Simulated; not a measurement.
# The (100) face of CsCl-type SnSb (slab Sn3Sb2): surface electronic structure, part 3 of 3

How far below the vacuum do the levels of the (100) face of CsCl-type SnSb (slab Sn3Sb2) lie, and where along the normal do they sit? Spin–orbit coupling is left out of the bands unless a step names it.

DFT, LDA, plane-wave PAW, default files, scalar-relativistic.

So far, work function, upper face (eV): step 3 (relaxation) 4.20; step 4 (bands by layer) 4.13.

## (5) Before relaxation

The unrelaxed cell shows how much of the result comes from relaxation.

Input file input.yaml:

```yaml
crystal:
  lattice:
    - [3.502, 0.0, 0.0]
    - [0.0, 3.502, 0.0]
    - [0.0, 0.0, 23.004]
  atoms:
    - { symbol: Sn, position: [0.5, 0.5, 0.652234394] }
    - { symbol: Sb, position: [1.0, 1.0, 0.576117197] }
    - { symbol: Sn, position: [0.5, 0.5, 0.5] }
    - { symbol: Sb, position: [1.0, 1.0, 0.423882803] }
    - { symbol: Sn, position: [0.5, 0.5, 0.347765606] }
kpoints:
  mp_grid: { grid: [10, 10, 1] }
scf:
  occupations: { method: fermi_dirac, width: 0.05 }
  n_extra_bands: 9
hamiltonian:
  xc: lda
  pseudopotentials: { kind: paw }
output:
  forces: true
  write_potential: true
  volumetric_format: []
  efg: { contact_densities: true }
  dos:
    projected: true
    de: 0.05
    e_range: [-30, 12]
    method: { smearing: { sigma: 0.15, scheme: gaussian } }
  eigenstates:
    kpoints:
      - [0.5, 0.5, 0.0]
      - [0.475, 0.475, 0.0]
      - [0.45, 0.45, 0.0]
      - [0.425, 0.425, 0.0]
      - [0.4, 0.4, 0.0]
      - [0.375, 0.375, 0.0]
      # [... 40 more points ...]
      - [0.5, 0.42857143, 0.0]
      - [0.5, 0.46428571, 0.0]
    e_range: [-8.0, 4.0]
    unfold:
      supercell_matrix: [[1, 0, 0], [0, 1, 0], [0, 0, 1]]
      layers:
        axis: 3
        edges: [0.173883, 0.442912, 0.443012, 0.556988, 0.557088, 0.826117]
```

Launch:

```sh
dft run input.yaml --threads 4 --pin off --max-ram 8192MiB --backend cpu --events-out ev --progress --plain --runs-dir out
```

Numbers of over 12 decimals in the logs are rounded to 6 here.

Output:

```text
[...]
Crystal: 5 atoms, lattice volume = 282.121 Å³
Basis set: ecut = 420 eV, 5497 PW (Γ)
Bands: 45, of which v1, the nominal top of the filled ones, is band 36 counted from 1 (35 counted from 0)
Symmetry: 16 space group operations
[...]
k-points: 21 of 100
[...]
SCF iter   1: F=—  HF=-30308.577856 eV  |F-HF|=—  |Δ(HF+E_count)|=         —  Δρ=4.91e-3  dr2=8.47e-2  ethr=1.77e-3  ⟨swp⟩=10.3  Hψ=4465  notcnv=0  defer=7
[...]
SCF iter   7: F=-30308.558111 eV  HF=-30308.558111 eV  |F-HF|=2.43e-9  |Δ(HF+E_count)|=   9.76e-8  Δρ=1.60e-6  dr2=5.49e-9  ethr=1.39e-10  ⟨swp⟩=20.0  Hψ=7812  notcnv=0
the search or the solves at the SCF's close seem to have found levels that the self-consistency loop had missed (the run counts 1). By its estimate they hold under 1e-12 electrons; where the run keeps them, the occupations were computed again with them
SCF 1 converged in 7 iterations: F = -30308.558111 eV  dr2 = 5.49e-9
[...]
SCF converged after 7 iterations
Free energy (F): -30308.558111 eV
[...]
Internal energy: -30308.540849 eV  (E = F + TS)
E sigma→0 (E₀):  -30308.549480 eV
Entropy (-TS):   -0.017261 eV (-3.452 meV/atom)
Fermi energy:    2.920832 eV
[...]
--- Forces (eV/Å), atoms counted from 1 ---
  atom   1  Sn     0.00000000     0.00000000     0.57361213
  atom   2  Sb     0.00000000     0.00000000     0.85392137
  atom   3  Sn    -0.00000000    -0.00000000     0.00000000
  atom   4  Sb     0.00000000     0.00000000    -0.85392137
  atom   5  Sn     0.00000000     0.00000000    -0.57361213
  max |Σ_I F_I| component: 1.11e-16 eV/Å
[...]
atom   1  Sn V_zz =    -4.447400   η = 0.0000   by run symmetry: allowed
            electrostatic potential = -8165.094147 V   contact ρ = 1231522.073142 e/Å³
  atom   2  Sb V_zz =    -3.028006   η = 0.0000   by run symmetry: allowed
            electrostatic potential = -8401.747613 V   contact ρ = 1344779.702834 e/Å³
  atom   3  Sn V_zz =    +5.894672   η = 0.0000   by run symmetry: allowed
            electrostatic potential = -8165.162061 V   contact ρ = 1231510.777229 e/Å³
  atom   4  Sb V_zz =    -3.028006   η = 0.0000   by run symmetry: allowed
            electrostatic potential = -8401.747613 V   contact ρ = 1344779.702834 e/Å³
  atom   5  Sn V_zz =    -4.447400   η = 0.0000   by run symmetry: allowed
            electrostatic potential = -8165.094147 V   contact ρ = 1231522.073142 e/Å³
--- Band table (eV; the first three rows and the last of 21) ---
  k-point 0: bands = [... 32 lower, 1.7218, 2.5791, 3.0328, 3.0328, 4.0050, 6.0313, 6.0313, 6.0672, ... 5 higher]
  k-point 1: bands = [... 32 lower, 1.8400, 1.8639, 3.1530, 3.3791, 4.3717, 4.9934, 6.1417, 6.4941, ... 5 higher]
  k-point 2: bands = [... 32 lower, 1.9738, 2.2237, 2.2843, 3.5037, 4.3219, 4.7704, 5.7811, 6.4570, ... 5 higher]
  k-point 20: bands = [... 32 lower, -1.6137, -1.6137, 0.7689, 1.0593, 1.0593, 2.0097, 3.1856, 3.4052, ... 5 higher]
```

The job ended after 21 s (4 threads of Arm Neoverse N1, shared host; peak memory 0.88 GiB; 78 s of CPU time).

This step gave:

```yaml
free_energy: -30308.5581 eV
energy_at_zero_smearing: -30308.5495 eV
smearing_term_ts: 0.01726 eV
fermi_energy: 2.921 eV
share_of_occupied_states_in_no_projected_shell: 0.0038 of the occupied states in the window
dos_at_the_fermi_level: 2.172 states/eV/cell
work_function_upper_face: 4.391 eV
work_function_lower_face: 4.391 eV
```

A(k,E), total over k along the path and E. Zero: Fermi level.

Ten even steps from '_' (0.07 eV⁻¹) to '@' (3.62 eV⁻¹), each cell a mean:
```
____::::++..::====--++--..::----__......::==----++**%%..____
....::..::::====..==++==__==::::::==--==**%%##++==..::++....
==++..::--==++....::::::::::----++--**++**++##++==::__==++==
--==++**++--::__--::--..::..::::==**==%%::..==**++**::==##--
%%++##**::::..--..::..--::--**==::--==::--::..++----**::::%%
====++==--::--::--..__**@@##--::..--..__..::::::**++==::::==
..::::..--####**--..--====--..====..________::..------++==..
====__..**%%==::--****::==++**##**--..__..::--==..==++**++==
--++==++**..____::--==@@@@%%--..::::--::--::::----..==++**--
%%==++==..____..----##==..----____--====______..==..__..::%%
==::..::::::==**==%%==______--..____..::..____..--==____..==
..--++@@++--++==##--________::++..______--------==##--..--..
__..==--==**==++--____________::==--______......::**@@++..__
__::--::==------________________::..::__..::------::**%%::__
==++++--....--________......____....::----::..____::++==**==
%%++::__..--..____::----::----____::--==..______::::..++==%%
--**::::--______::::________..::______..--::----..____++##--
@@****--..____::::____________....______..::..____..--::**@@
++++==++----++::________________::______________::--....==++
--..::==++++==----..__________..----____..------::____--..--
..------++--____..--------------::==--::::....______--..::::
____....__::..________......______..--++________..--..::..__
```
Columns: k along the path (Å⁻¹) from 0 to 3.06; rows upwards: E (eV) from -7.7 to 2.55.

Peaks of A(k,E) at the labelled points: for each region the eleven nearest the zero at most, each over 6 % of that point's highest, and the highest may be left out; weight and spread sum the levels within three half widths or 0.3 eV, so near peaks share levels. Peaks of the spectral function, the first 40 of 70 rows:

```tsv
point	weight on	E (eV)	A (1/eV)	weight near the peak	rms spread of levels (eV)
M	total	-6.66	2.392	1	0
M	total	-5.88	5.09	3	0.109
M	total	-4.8	3.217	3	0.143
M	total	-4.54	4.808	3	0.143
M	total	-1.86	4.807	3	0.137
M	total	-0.92	2.367	1	0
M	total	0.48	5.057	3	0.104
M	total	1.48	2.31	1	0
M	top	-6.64	0.529	0.206	0
M	top	-5.86	1.514	1.013	0.115
M	top	-5.68	1.462	1.013	0.115
M	top	-4.54	2.038	1.223	0.138
M	top	-1.86	1.596	0.955	0.132
M	top	-0.92	0.783	0.329	0
M	top	0.48	2.009	1.138	0.098
M	top	1.48	1.059	0.466	0
M	middle	-6.66	1.334	0.587	0
M	middle	-5.88	2.083	0.972	0.042
M	middle	-4.82	0.782	0.552	0.151
M	middle	-4.56	0.729	0.552	0.151
M	middle	-2.12	1.264	1.091	0.142
M	middle	-1.88	1.615	1.091	0.142
M	middle	-0.92	0.799	0.342	0
M	middle	0.3	1.069	0.722	0.11
M	middle	0.46	1.051	0.722	0.11
M	middle	1.48	0.191	0.067	0
Γ	total	-7.2	2.139	1	0
Γ	total	-4.5	2.155	1	0
Γ	total	-1.2	4.985	3	0.114
Γ	total	-0.34	2.754	1	0
Γ	total	0.1	4.59	3	0.214
Γ	total	1.08	2.324	1	0
Γ	top	-7.2	0.82	0.384	0
Γ	top	-4.5	0.831	0.386	0
Γ	top	-1.22	1.43	0.913	0.118
Γ	top	-0.32	0.859	1.142	0.197
Γ	top	0.12	1.915	0.853	0
Γ	top	1.08	0.935	0.406	0
Γ	middle	-7.2	0.497	0.232	0
Γ	middle	-4.5	0.493	0.228	0
```

From the Fermi level. The planar mean, electrostatic potential by z:

```tsv
z (Å)	planar mean, electrostatic potential (eV)
0	4.39
1	4.39
2	4.39
3	4.39
4	4.39
5	4.37
6	4.09
7	0.690
8	-1.48
9	-5.57
10	-7.22
11	-4.38
12	-4.36
13	-7.21
14	-5.58
15	-1.49
16	0.654
17	4.09
18	4.37
19	4.39
20	4.39
21	4.39
22	4.39
```

Levels are drawn here with a half width of 0.15 eV, so heights of A(k,E) don't compare between steps with other widths.

The two runs compared:

```tsv
quantity	this run	base run	difference
work function, upper face (eV)	4.3913	4.1314	0.260
work function, lower face (eV)	4.3913	4.1314	0.260
DOS at the Fermi level (states/eV/cell)	2.1722	2.3181	-0.146
```

One result that differs is the work function, upper face, 4.39 eV against 4.13 eV.

## (6) Results

| Property | Result |
| --- | --- |
| work function | 4.13 eV |
| states held at the top | 1.14 eV at M (47 % on each face) |

What this shows: The Fermi level of the (100) face of CsCl-type SnSb (slab Sn3Sb2) lies 4.13 eV below the vacuum. 1 level of weight over 0.3 between −3.0 and 2.6 eV at the labelled points keeps to the outer layers (over 36 % in the top region, under 6 % in the middle), as surface states do (in so thin a slab a quantum-well level with a node in the middle can look the same); it lies at 1.14 eV (M), an empty state that only inverse or two-photon photoemission would see. At 21.2 eV the valence spectrum has its highest listed peaks within 10.8 eV at 1.3 eV (Sb 5p), 3.0 eV (Sb 5p), 4.0 eV (Sb 5p) and 7.2 eV (Sb 5p). At 1486.7 eV the valence spectrum has its highest listed peaks within 13 eV at 1.3 eV (mixed, Sb 5p leading), 2.4 eV (mixed, Sb 5p leading), 3.0 eV (mixed, Sb 5p leading), 4.0 eV (mixed, Sb 5p leading) and 7.0 eV (Sn 5s), and the deeper Sn 4d line at 21.6 eV is higher still (without the spin–orbit splitting that a measurement shows). The shell named is the one with most of the intensity, cross sections included, not always the one with most states there. In the main run, from 1486.7 eV towards hard X-rays the Sn 5s share grows by 9 points, as its cross section falls more slowly with photon energy than those of the shells it gains on. With the starting positions, the work function moves from 4.13 to 4.39 eV. Semilocal functionals put filled localised shells such as Sn 4d too near the top of the filled states. Small or evenly spaced maxima in the DOS and spectra can be ripples of the k-mesh or the slab's few quantum-well levels. Spin–orbit coupling is left out, which matters for the heavy atoms here. The slab's own atoms span 7.7 Å, so bulk bands appear as a few quantum-well levels, and states of the two faces can mix.

[Logs are printed without paths, hosts, clocks, repeated set-up lines and the standing remarks that a program may print on its own settings, such as how far it seeks lower states.]

[Hosts, paths, dates, database ids (printed as entryN), source tags and the programs' standing remarks are cut or masked in the printed files.]

[Maps of the electrostatic potential energy from the program leave out the sawtooth potential of an applied field or a dipole correction, so their vacuum need not be flat; work functions include it.]
